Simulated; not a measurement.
# Preparing KAsF6 (R-3) as a host crystal

Aim: the runs on the perfect crystal KAsF6 (R-3) that a defect calculation needs first.

Program: an electronic-structure code. Level of theory: plane-wave PAW DFT, PBEsol; single point of the host's primitive cell on a dense mesh, in the first sound run; inputs show where later runs differ. Results are calculated unless marked as measured.

## 1. Set-up

The structure is trigonal, space group R-3 (No. 148). The conventional cell has a = 7.460 Å, b = 7.460 Å, c = 7.232 Å, α = 90.00°, β = 90.00°, γ = 120.00°. Nearest to K lie 12 F at 2.91 to 2.95 Å. Nearest to As lie 6 F at 1.75 Å. Nearest to F lie 1 As at 1.75 Å and 2 K at 2.91 to 2.95 Å. Farther neighbours and most contacts between anions are not listed.

## 2. Primitive cell on a dense mesh

A dense mesh gives the host's converged energy, against which the supercell's sampling is tested.

Input file dense/input.yaml:

```yaml
crystal:
  lattice:
    - [3.7297732314, 2.1533855791, 2.4108232358]
    - [-3.7297732314, 2.1533855791, 2.4108232358]
    - [0.0, -4.3067711583, 2.4108232358]
  atoms:
    - { symbol: K, position: [0.5, 0.5, 0.5] }
    - { symbol: As, position: [1.0, 0.0, 0.0] }
    - { symbol: F, position: [0.2775882858, 0.9244131509, 0.2239514695] }
    - { symbol: F, position: [0.2239514695, 0.2775882858, 0.9244131509] }
    - { symbol: F, position: [0.0755868491, 0.7760485305, 0.7224117142] }
    - { symbol: F, position: [0.7760485305, 0.7224117142, 0.0755868491] }
    - { symbol: F, position: [0.7224117142, 0.0755868491, 0.7760485305] }
    - { symbol: F, position: [0.9244131509, 0.2239514695, 0.2775882858] }
basis:
  ecutwfc: 420
  xc_grid: 2
hamiltonian:
  xc: pbesol
kpoints:
  mp_grid: { grid: [6, 6, 6] }
scf:
  occupations: { method: fermi_dirac, width: 0.01 }
  max_iter: 80
```

Run with:

```console
$ dft run input.yaml --threads 4 --pin off --max-ram 7536MiB --backend cpu --events-out ev --progress --plain --runs-dir out
```

Numbers of over 12 decimals in the logs are rounded to 6 here.

What it wrote:

```text
Engine: dft, aarch64-unknown-linux-gnu
Pseudopotentials: kind: paw
Pseudopotential: K, paw, valence charge 9, recommended cutoff 420 eV (normal), K.paw
Pseudopotential: As, paw, valence charge 15, recommended cutoff 420 eV (normal), As.paw
Pseudopotential: F, paw, valence charge 7, recommended cutoff 420 eV (normal), F.paw
Functional definition: PBEsol
  exchange = pbesol_x
  correlation = pbesol_c
Crystal: 8 atoms, lattice volume = 116.177 Å³
Basis set: ecut = 420 eV, 2271 PW (Γ), exchange–correlation on 72×72×72 points (8 copies of the dense FFT grid, shifted against one another)
Bands: 41, of which v1, the nominal top of the filled ones, is band 33 counted from 1 (32 counted from 0)
Symmetry: 6 space group operations
Space group: R-3 (ITA 148), of the structure as read, at distance tolerance 4.9e-5 Å
k-points: 40 of 216
Non-local potential: K, projectors of the file, l = 0: 3, l = 1: 2, l = 2: 2
Non-local potential: As, projectors of the file, l = 0: 2, l = 1: 2, l = 2: 3, l = 3: 1
Non-local potential: F, projectors of the file, l = 0: 2, l = 1: 2, l = 2: 1
PAW form: soft (Blöchl's): semilocal exchange-correlation on the pseudo side does not see the compensation charge
PAW frozen core: K, regenerated for the run's functional, and the local potential with it (the file was generated under x = pbe(κ = 0.804, μ = 0.219515), c = pbe(β = 0.066725))
PAW frozen core: As, regenerated for the run's functional, and the local potential with it (the file was generated under x = pbe(κ = 0.804, μ = 0.219515), c = pbe(β = 0.066725))
PAW frozen core: F, regenerated for the run's functional, and the local potential with it (the file was generated under x = pbe(κ = 0.804, μ = 0.219515), c = pbe(β = 0.066725))
PAW one-centre angular grid: K, 110 points (default); XC on 64 Gauss nodes
PAW one-centre angular grid: As, 590 points (default); XC on 64 Gauss nodes
PAW one-centre angular grid: F, 110 points (default); XC on 64 Gauss nodes
Initial density: superposition of atomic densities (neutral atoms: chi_scale 0, normalization atom), corrected by the library's trained network
Initial wavefunctions: pseudopotential atomic-orbital guess
Functional: x = pbesol(κ = 0.804, μ = 0.123457), c = pbesol(β = 0.046)
SCF iter   1: F=—  HF=-11134.627247 eV  |F-HF|=—  |Δ(HF+E_count)|=         —  Δρ=1.18e-2  dr2=9.89e-2  ethr=1.77e-3  ⟨swp⟩=6.7  Hψ=7364  notcnv=0
preconditioner: auto → Resta (q_TF=auto, 2.483 Å⁻¹)  ε∞=2.9  [insulator: Δε(μ)=5.201 eV  Ē_g=18.626 eV  σ=0.010 eV  W_gap=1.00  n_scr=24 (ndim 8)  ℏωp=25.8 eV  f_vac=0.211  D(μ)=0.00/eV (n_scr^D=0)  ε∞_Penn≈2.9]
SCF iter   2: F=—  HF=-11134.596088 eV  |F-HF|=—  |Δ(HF+E_count)|=   3.12e-2  Δρ=1.52e-3  dr2=8.58e-4  ethr=1.50e-4  ⟨swp⟩=2.0  Hψ=3090  notcnv=0  defer=110
SCF iter   3: F=—  HF=-11134.596036 eV  |F-HF|=—  |Δ(HF+E_count)|=   5.29e-5  Δρ=6.40e-4  dr2=2.54e-4  ethr=1.30e-6  ⟨swp⟩=2.0  Hψ=3060  notcnv=0  defer=70
automatic band count: iteration 3 solves 40 bands in place of 41: the levels show a gap, and the empty bands left out lie too high to hold charge; the band table lists the bands solved (type scf.n_extra_bands for more)
SCF iter   4: F=—  HF=-11134.596149 eV  |F-HF|=—  |Δ(HF+E_count)|=   1.14e-4  Δρ=2.21e-4  dr2=3.47e-5  ethr=3.85e-7  ⟨swp⟩=1.8  Hψ=2130  notcnv=0  defer=70
SCF iter   5: F=—  HF=-11134.596092 eV  |F-HF|=—  |Δ(HF+E_count)|=   5.73e-5  Δρ=3.86e-5  dr2=1.89e-6  ethr=5.25e-8  ⟨swp⟩=3.0  Hψ=2837  notcnv=0  defer=70
SCF iter   6: F=-11134.596094 eV  HF=-11134.596094 eV  |F-HF|=6.30e-8  |Δ(HF+E_count)|=   2.07e-6  Δρ=6.32e-6  dr2=6.41e-8  ethr=1.76e-10  ⟨swp⟩=1.9  Hψ=4113  notcnv=0
SCF 1 converged in 6 iterations: F = -11134.596094 eV  dr2 = 6.41e-8
  greatest PAW one-centre occupation: 1.000 electrons in one spin orbital (limit 2), on the As atom at site 1 (counted from 0), in its partial waves of l = 2
SCF converged after 6 iterations
Free energy (F): -11134.596094 eV
Harris-Foulkes:  -11134.596094 eV  (|F-HF|=6.30e-8)
Internal energy: -11134.596094 eV  (E = F + TS)
E sigma→0 (E₀):  -11134.596094 eV
Fermi energy:    3.163424 eV
--- Per-component energies (eV) ---
  E_band       = -749.480950
  E_kinetic    = 1593.271204
  E_local      = -7397.221737  (includes V_loc(G=0)·N_el)
  E_nonlocal   = -203.595192
  E_hartree    = 3157.040640
  E_xc         = -680.217096
  E_vxc        = -846.929822  (∫ρ·V_xc dr)
  E_paw        = -3726.442955  (= ΣΔE_a)
  E_vpaw       = -209.103887  (= ΣTr[D̂ρ^β])
  E_aug_tail   = 0.012198  (compensation charges beyond the density's cutoff)
  E_ewald      = -3878.772126
  E_core_change = 1.328970  (= ΣΔE_core)
  E_smearing   = -0.000000  (= −TS)
  E_closure    = 0.000000  (closes the sum)
  Σ components = -11134.596094   (vs F -11134.596094, Δ=0.00e0)
```

Run time: 2.4 s. Hardware: 4 threads of Arm Neoverse V2, shared host; peak memory 0.49 GiB.

## 3. Self-consistent run

This step: plane-wave PAW DFT, PBEsol; single point of the defect-free supercell, a test of its k-points.

System of this step: KAsF6 (R-3). The cell holds 64 atoms: 8 K, 8 As and 48 F. Its edges and angles: a = 9.871 Å, b = 9.871 Å, c = 9.871 Å, α = 98.2°, β = 98.2°, γ = 98.2°.

Input file pristine.sampling/input.yaml:

```yaml
crystal:
  lattice:
    - [7.4595464627, 4.3067711583, 4.8216464717]
    - [-7.4595464627, 4.3067711583, 4.8216464717]
    - [0.0, -8.6135423166, 4.8216464717]
  atoms:
    - { symbol: K, position: [0.25, 0.25, 0.25] }
    - { symbol: As, position: [0.0, 0.0, 0.0] }
    - { symbol: F, position: [0.1387941429, 0.4622065754, 0.1119757348] }
    - { symbol: F, position: [0.1119757348, 0.1387941429, 0.4622065754] }
    - { symbol: F, position: [0.0377934246, 0.3880242652, 0.3612058571] }
    - { symbol: F, position: [0.3880242652, 0.3612058571, 0.0377934246] }
    - { symbol: F, position: [0.3612058571, 0.0377934246, 0.3880242652] }
    - { symbol: F, position: [0.4622065754, 0.1119757348, 0.1387941429] }
    - { symbol: K, position: [0.25, 0.25, 0.75] }
    - { symbol: As, position: [0.0, 0.0, 0.5] }
    - { symbol: F, position: [0.1387941429, 0.4622065754, 0.6119757348] }
    - { symbol: F, position: [0.1119757348, 0.1387941429, 0.9622065754] }
    - { symbol: F, position: [0.0377934246, 0.3880242652, 0.8612058571] }
    - { symbol: F, position: [0.3880242652, 0.3612058571, 0.5377934246] }
    - { symbol: F, position: [0.3612058571, 0.0377934246, 0.8880242652] }
    - { symbol: F, position: [0.4622065754, 0.1119757348, 0.6387941429] }
    - { symbol: K, position: [0.25, 0.75, 0.25] }
    - { symbol: As, position: [0.0, 0.5, 0.0] }
    - { symbol: F, position: [0.1387941429, 0.9622065754, 0.1119757348] }
    - { symbol: F, position: [0.1119757348, 0.6387941429, 0.4622065754] }
    - { symbol: F, position: [0.0377934246, 0.8880242652, 0.3612058571] }
    - { symbol: F, position: [0.3880242652, 0.8612058571, 0.0377934246] }
    - { symbol: F, position: [0.3612058571, 0.5377934246, 0.3880242652] }
    - { symbol: F, position: [0.4622065754, 0.6119757348, 0.1387941429] }
    - { symbol: K, position: [0.25, 0.75, 0.75] }
    - { symbol: As, position: [0.0, 0.5, 0.5] }
    - { symbol: F, position: [0.1387941429, 0.9622065754, 0.6119757348] }
    - { symbol: F, position: [0.1119757348, 0.6387941429, 0.9622065754] }
    - { symbol: F, position: [0.0377934246, 0.8880242652, 0.8612058571] }
    - { symbol: F, position: [0.3880242652, 0.8612058571, 0.5377934246] }
    - { symbol: F, position: [0.3612058571, 0.5377934246, 0.8880242652] }
    - { symbol: F, position: [0.4622065754, 0.6119757348, 0.6387941429] }
    - { symbol: K, position: [0.75, 0.25, 0.25] }
    - { symbol: As, position: [0.5, 0.0, 0.0] }
    - { symbol: F, position: [0.6387941429, 0.4622065754, 0.1119757348] }
    - { symbol: F, position: [0.6119757348, 0.1387941429, 0.4622065754] }
    - { symbol: F, position: [0.5377934246, 0.3880242652, 0.3612058571] }
    - { symbol: F, position: [0.8880242652, 0.3612058571, 0.0377934246] }
    - { symbol: F, position: [0.8612058571, 0.0377934246, 0.3880242652] }
    - { symbol: F, position: [0.9622065754, 0.1119757348, 0.1387941429] }
    - { symbol: K, position: [0.75, 0.25, 0.75] }
    - { symbol: As, position: [0.5, 0.0, 0.5] }
    - { symbol: F, position: [0.6387941429, 0.4622065754, 0.6119757348] }
    - { symbol: F, position: [0.6119757348, 0.1387941429, 0.9622065754] }
    - { symbol: F, position: [0.5377934246, 0.3880242652, 0.8612058571] }
    - { symbol: F, position: [0.8880242652, 0.3612058571, 0.5377934246] }
    - { symbol: F, position: [0.8612058571, 0.0377934246, 0.8880242652] }
    - { symbol: F, position: [0.9622065754, 0.1119757348, 0.6387941429] }
    - { symbol: K, position: [0.75, 0.75, 0.25] }
    - { symbol: As, position: [0.5, 0.5, 0.0] }
    - { symbol: F, position: [0.6387941429, 0.9622065754, 0.1119757348] }
    - { symbol: F, position: [0.6119757348, 0.6387941429, 0.4622065754] }
    - { symbol: F, position: [0.5377934246, 0.8880242652, 0.3612058571] }
    - { symbol: F, position: [0.8880242652, 0.8612058571, 0.0377934246] }
    - { symbol: F, position: [0.8612058571, 0.5377934246, 0.3880242652] }
    - { symbol: F, position: [0.9622065754, 0.6119757348, 0.1387941429] }
    - { symbol: K, position: [0.75, 0.75, 0.75] }
    - { symbol: As, position: [0.5, 0.5, 0.5] }
    - { symbol: F, position: [0.6387941429, 0.9622065754, 0.6119757348] }
    - { symbol: F, position: [0.6119757348, 0.6387941429, 0.9622065754] }
    - { symbol: F, position: [0.5377934246, 0.8880242652, 0.8612058571] }
    - { symbol: F, position: [0.8880242652, 0.8612058571, 0.5377934246] }
    - { symbol: F, position: [0.8612058571, 0.5377934246, 0.8880242652] }
    - { symbol: F, position: [0.9622065754, 0.6119757348, 0.6387941429] }
basis:
  ecutwfc: 420
  xc_grid: 2
hamiltonian:
  xc: pbesol
kpoints:
  mp_grid: { grid: [1, 1, 1] }
scf:
  occupations: { method: fermi_dirac, width: 0.01 }
  max_iter: 80
```

What it wrote:

```text
[...]
Crystal: 64 atoms, lattice volume = 929.417 Å³
Basis set: ecut = 420 eV, 18215 PW (Γ), exchange–correlation on 144×144×144 points (8 copies of the dense FFT grid, shifted against one another)
Bands: 328, of which v1, the nominal top of the filled ones, is band 264 counted from 1 (263 counted from 0)
Symmetry: 48 space group operations
[...]
k-points: 1
[...]
SCF iter   1: F=—  HF=-89076.981456 eV  |F-HF|=—  |Δ(HF+E_count)|=         —  Δρ=1.17e-2  dr2=7.81e-1  ethr=1.77e-3  ⟨swp⟩=5.0  Hψ=1260  notcnv=0  defer=34
[...]
SCF iter   6: F=-89076.736197 eV  HF=-89076.736197 eV  |F-HF|=5.25e-7  |Δ(HF+E_count)|=   1.64e-5  Δρ=6.57e-6  dr2=5.41e-7  ethr=1.76e-10  ⟨swp⟩=2.0  Hψ=974  notcnv=0
SCF 1 converged in 6 iterations: F = -89076.736197 eV  dr2 = 5.41e-7
[...]
SCF converged after 6 iterations
Free energy (F): -89076.736197 eV
[...]
Internal energy: -89076.736197 eV  (E = F + TS)
E sigma→0 (E₀):  -89076.736197 eV
Fermi energy:    3.163724 eV
[...]
```

Run time: 4.9 s. Hardware: 4 threads; peak memory 1.1 GiB; 18 s of CPU time.

Numbers from this step:

```
energy over dense mesh : 5.09e-4 eV/atom
```

[end of part 1 of 3]

[Logs are printed without paths, hosts, clocks, repeated set-up lines and the standing remarks that a program may print on its own settings, such as how far it seeks lower states.]

[Hosts, paths, dates, database ids (printed as entryN), source tags and the programs' standing remarks are cut or masked in the printed files.]

[Runs of the host that timed out are not shown.]

[For some hosts the program warned that the k-mesh of the response run may be too coarse for force constants and the static dielectric constant; such warnings are not always shown.]
